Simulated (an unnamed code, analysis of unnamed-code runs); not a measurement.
# Al2ZnS4 (Fd-3m):H_i (bond centre, by S), thermodynamic levels from a 56-atom cell

Charge states of H_i (bond centre, by S) in Al2ZnS4 (Fd-3m), set against the band edges. Model: a cell of 56 host atoms with 1 H put in.

Calculated with the unnamed code; place-levels on PBEsol runs: charge-transition levels and formation energies with image-charge correction and potential alignment at the atomic sites; PAW set soft_1.

This is a report of a sequence of runs, with most program output left out.

### Step 1. Set-up

The cell holds 57 atoms: 16 Al, 8 Zn, 32 S and 1 H. Cell: a = 9.974 Å, b = 9.974 Å, c = 9.974 Å, α = 90.0°, β = 90.0°, γ = 90.0°. It derives from Al2ZnS4 (space group Fd-3m). Nearest the centre at fractional (0.317, 0.683, 0.683): H57 at 0.00 Å, S26 at 1.16 Å, Zn18 at 1.16 Å, S34 at 2.92 Å, S54 at 2.92 Å, S50 at 2.92 Å, Al12 at 3.18 Å, Al1 at 3.18 Å.

Known beforehand: the electronic dielectric constant, 6.54, and the static one, 11.03, from a response run on this crystal (DFPT, PBEsol) at that run's own cell.

The cell's shortest repeat is 10.0 Å.

### Step 2. Charge states

Levels follow from differences of total energies between charge states, each relaxed by itself.

Random displacements of about 0.05 Å break the site symmetry at the start, so that the relaxation can reach a distorted minimum if there is one. Forces are taken at the zone centre alone. The cell holds 1 electron fewer than the neutral one, with a uniform background that keeps it neutral on the whole.

The sampling was tested on the host first: at the k-points planned (1x1x1 Gamma-centred) its energy lies 0.037 eV an atom from the dense-mesh value, so the final energies take a denser sampling.

One of the inputs; charge, spin and start change from state to state.

File qp1.relax_smeared/input.yaml:

```yaml
crystal:
  lattice:
    - [9.97351626, 0.0, 0.0]
    - [0.0, 9.97351626, 0.0]
    - [0.0, 0.0, 9.97351626]
  atoms:
    - { symbol: Al, position: [0.375, 0.375, 0.625] }
    - { symbol: Al, position: [0.375, 0.875, 0.125] }
    - { symbol: Al, position: [0.875, 0.375, 0.125] }
    - { symbol: Al, position: [0.875, 0.875, 0.625] }
    - { symbol: Al, position: [0.375, 0.125, 0.875] }
    - { symbol: Al, position: [0.375, 0.625, 0.375] }
    - { symbol: Al, position: [0.875, 0.125, 0.375] }
    - { symbol: Al, position: [0.875, 0.625, 0.875] }
[... 44 atom lines left out ...]
    - { symbol: S, position: [0.11592598, 0.11592598, 0.38407402] }
    - { symbol: S, position: [0.11592598, 0.61592598, 0.88407402] }
    - { symbol: S, position: [0.61592598, 0.11592598, 0.88407402] }
    - { symbol: S, position: [0.61592598, 0.61592598, 0.38407402] }
  supercell: [1, 1, 1]
  defects:
    - { interstitial: { symbol: H, position: [0.317188, 0.682812, 0.682812] } }
total_charge: 1
basis:
  ecutwfc: 420
  xc_grid: 2
hamiltonian:
  xc: pbesol
  pseudopotentials: { kind: paw, paw: { folder: soft_1 }, xc_functional: pbe }
kpoints:
  mp_grid: { grid: [1, 1, 1] }
scf:
  occupations: { method: fermi_dirac, width: 0.01 }
  max_iter: 60
output:
  forces: true
  charged_corrections: { epsilon: 6.54, static_epsilon: 11.03 }
relax:
  f_tol: 0.01
  max_steps: 80
  random_displacement: { amplitude: 0.05, seed: 2322 }
checkpoint:
  write: "../qp1.relax_smeared.run"
  compress: false
  write_wavefunctions: true
  write_every: 100000
```

Command:

```
dft run input.yaml --threads 4 --pin off --max-ram 7536MiB --backend cpu --events-out ev --progress --plain --runs-dir out
```

Defect states can disperse in a cell of this size, so the energy is taken again at a 2×2×2 shifted mesh, on the relaxed structure.

The run of this state that the levels use, under PBEsol:

File qp1.point/input.yaml:

```yaml
crystal:
  checkpoint: "../qp1.relax_smeared.run"
  host: checkpoint
total_charge: 1
basis:
  ecutwfc: 420
  xc_grid: 2
hamiltonian:
  xc: pbesol
  pseudopotentials: { kind: paw, paw: { folder: soft_1 }, xc_functional: pbe }
kpoints:
  mp_grid: { grid: [2, 2, 2], shift: [0.5, 0.5, 0.5] }
scf:
  occupations: { method: fermi_dirac, width: 0.01 }
  max_iter: 60
output:
  forces: true
  eigenvalues: true
  charged_corrections:
    epsilon: 6.54
    static_epsilon: 11.03
    defect_position: [0.317188, 0.682812, 0.682812]
  eigenstates: { localisation: true }
  populations: true
  band_densities: [{ bands: [v1, v1] }, { bands: [c1, c1] }]
  write_density: true
  write_potential: true
  volumetric_format: npy
checkpoint:
  read: "../qp1.relax_smeared.run"
  write: "../qp1.point.run"
  compress: false
  write_wavefunctions: false
  write_every: 100000
```

Relaxations under PBEsol at the zone centre alone; times on 4 threads of Arm Neoverse V2, shared host:

```
charge  moment (μB)  occupations    outcome  steps  largest displacement against the far atoms (Å)  time
     0            1  fermi-dirac  converged      9                                            0.62  84 s
    +1            0  fermi-dirac  converged     11                                            0.83  51 s
```

Single points under PBEsol at a 2×2×2 shifted mesh; times on 4 threads of Arm Neoverse V2, shared host:

```
charge  moment (μB)  occupations    outcome     time
     0            1  fermi-dirac  converged  2.4 min
    +1            0  fermi-dirac  converged     75 s
```

Distances (Å) from H57 to the nearest atoms after relaxation with PBEsol:

```
charge  moment (μB)      1.       2.      3.       4.      5.       6.
     0            1  S 1.48  Zn 1.74  S 2.96   S 2.97  S 2.97  Al 3.32
    +1            0  S 1.37  Zn 2.16  S 2.53  Al 2.87  S 3.08   S 3.13
```

### Step 3. Placing the levels, PBEsol

A charged cell interacts with its images and the background, and its potential has another zero than the host's. place-levels removes the first by a point-charge model, screened by the static dielectric constant since the ions have relaxed around the charge, and the second by comparing potentials at atoms far from the defect.

The host is a run of the defect-free crystal in the same cutoffs, grids and k-points, so that basis and sampling errors cancel in part in the differences. Its band edges come from a run of the primitive cell that searches the zone for them. Chemical potentials are energies per atom of H (H2 molecule), run with the same functional and cutoff.

File levels.point.yaml:

```yaml
host:
  run: host.point.run
  levels_from: { run: edges.point.run }
states: [q0_M1.point.run, qp1.point.run]
geometry_from:
  q0_M1.point.run: q0_M1.relax_smeared.run
  qp1.point.run: qp1.relax_smeared.run
  host.point.run: host.relax.run
chemical_potentials:
  H:
    energy: -15.609228
    dataset: "<sha256 of the dataset>"
epsilon: 6.54
static_epsilon: 11.03
vertical:
  - { from: qp1.point.run, to: qp1.point_neutral.run }
```

Command:

```
dft place-levels levels.point.yaml -- --threads 4 --pin off --max-ram 7536MiB
```

Run time: 0.21 s. Hardware: 4 threads of Arm Neoverse V2, shared host.

Levels between the charges placed, in eV above the valence top:

```
        gap (eV)  (+1/0)
PBEsol      2.37    2.25
```

Corrections by state:

```
charge  moment (μB)  image terms and alignment (eV)  band filling (eV)  ε used  over the lowest of its charge, as the program ranks them, band filling apart (eV)
    +1          0.0                           0.182                  -   11.03                                                                              0.000
     0          1.0                           0.000                  -       -                                                                              0.000
```

The charged structures listed were also run neutral, and place-levels reads from each pair, by the potential or the spins, how wide the charge is by which they differ; that can be the carrier of either run.

```
charge  rms radius (Å)  spread where it is widest against the cell (Å)  wide from (Å)  reading
    +1             5.1                                            3.00           1.73     wide
```

The neutral runs of these pairs need not share the spin of the lowest neutral state, and very wide values only mean spread over the cell.

From the program's caveats on the states, each cut to its opening words:

- charge +1: it parts from the run at its places by a charge that spreads by about 3 Å along one vector (1.7 Å or more is wide), by its potential at epsilon 6.54, taken for [...]
- charge +1: its displacements don't fall off away from the defect: farther atoms stand 0.015 Å off the host's places
- charge 0 (1 μB): its displacements don't fall off away from the defect: farther atoms stand 0.014 Å off the host's places

Chemical potentials of the elements' reference phases, run alike. Formation energy by charge state (elemental references; gap 2.37 eV):

```
charge  at valence top (eV)  at conduction bottom (eV)  correction included (eV)
    +1                 0.19                       2.56                      0.18
     0                 2.44                       2.44                      0.00
```

```json
{"Fermi level (eV)": "0.00", "lowest formation energy (eV)": "0.19"}
{"Fermi level (eV)": "0.22", "lowest formation energy (eV)": "0.40"}
{"Fermi level (eV)": "0.43", "lowest formation energy (eV)": "0.62"}
{"Fermi level (eV)": "0.65", "lowest formation energy (eV)": "0.83"}
{"Fermi level (eV)": "0.86", "lowest formation energy (eV)": "1.05"}
{"Fermi level (eV)": "1.08", "lowest formation energy (eV)": "1.26"}
{"Fermi level (eV)": "1.30", "lowest formation energy (eV)": "1.48"}
{"Fermi level (eV)": "1.51", "lowest formation energy (eV)": "1.70"}
{"Fermi level (eV)": "1.73", "lowest formation energy (eV)": "1.91"}
{"Fermi level (eV)": "1.94", "lowest formation energy (eV)": "2.13"}
{"Fermi level (eV)": "2.16", "lowest formation energy (eV)": "2.34"}
{"Fermi level (eV)": "2.37", "lowest formation energy (eV)": "2.44"}
```

### Step 4. Effect of the sampling

The relaxations' own energies give the levels at their sampling, for comparison.

File levels.relax_mesh.yaml:

```yaml
host:
  run: host.relax.run
  levels_from: { run: edges.relax.run }
states: [q0_M1.relax_smeared.run, qp1.relax_smeared.run]
chemical_potentials:
  H:
    energy: -15.609228
    dataset: "<sha256 of the dataset>"
```

Command:

```
dft place-levels levels.relax_mesh.yaml -- --threads 4 --pin off --max-ram 7536MiB
```

Wall time 0.09 s (4 threads).

Levels between neighbouring charges, in eV above the valence top:

```
                       gap (eV)  (+1/0)
the zone centre alone      2.37    1.91
 a 2×2×2 shifted mesh      2.37    2.25
```

Going from the zone centre alone to a 2×2×2 shifted mesh moves the levels that carry no band-filling term by up to 0.35 eV and formation energies against the elements by up to 0.36 eV.

### Step 5. Another choice

In this try the input is made faulty on purpose, to show what that does.

Another version of the file is tried.

levels.try0.yaml is levels.point.yaml with these lines changed:

```diff
+defect_position:
+  qp1.point.run: [0.5672, 0.9328, 0.9328]
```

Command:

```
dft place-levels levels.try0.yaml -- --threads 4 --pin off --max-ram 7536MiB
```

Wall time 0.19 s (4 threads of Arm Neoverse V2, shared host).

The change: the charge placed away from the defect.

The command refused this file.

### Step 6. What came out

```
gap of the host                                                             : 2.37 eV (PBEsol)
level (plus 1/0)                                                            : 2.25 eV above the valence top
lowest of the charges placed, just above the valence top (0.02 eV)          : +1
lowest of the charges placed, just below the conduction bottom (0.02 eV)    : 0
lowest formation energy at mid-gap of the charges run, elemental references : 1.37 eV
```

In words: Of the charges placed (0 and +1), the lowest changes at 2.25 eV (+1/0) above the valence top, in a gap of 2.37 eV. (+1/0) lies nearer to a band edge than the share of the finite-size correction in it (0.18 eV), and that correction holds for a localised charge alone. (+1/0) lies 0.12 eV from a band edge, less than the doubt on such levels. Charges above +1 and below 0 were not placed, so these runs say nothing of levels that involve them. States placed: +1 at 0 μB; 0 at 1 μB. Other spin states or structures, where not listed, weren't placed. H is taken at its element; compounds, which aren't counted here, bound the chemical potentials and would shift these formation energies. Going from the zone centre alone to a 2×2×2 shifted mesh moves the levels that carry no band-filling term by up to 0.35 eV and formation energies against the elements by up to 0.36 eV. What this leaves open: PBEsol makes the gap too small and tends to spread out bound carriers; force components of up to 0.14 eV/Å remain in a run at the final settings.

[Logs are printed without paths, hosts, clocks, repeated set-up lines and the standing remarks that a program may print on its own settings, such as how far it seeks lower states.]

[Hosts, paths, dates, database ids (printed as entryN), source tags and the programs' standing remarks are cut or masked in the printed files.]

[Where a table of states has a column of steps, it counts the stored structures, which are thinned; the runs took as many ionic steps or more.]

[A defect's name tells the site on which it was built; relaxed atoms can leave that site.]

[For some hosts the program warned that the k-mesh of the response run may be too coarse for force constants and the static dielectric constant; such warnings are not shown here.]
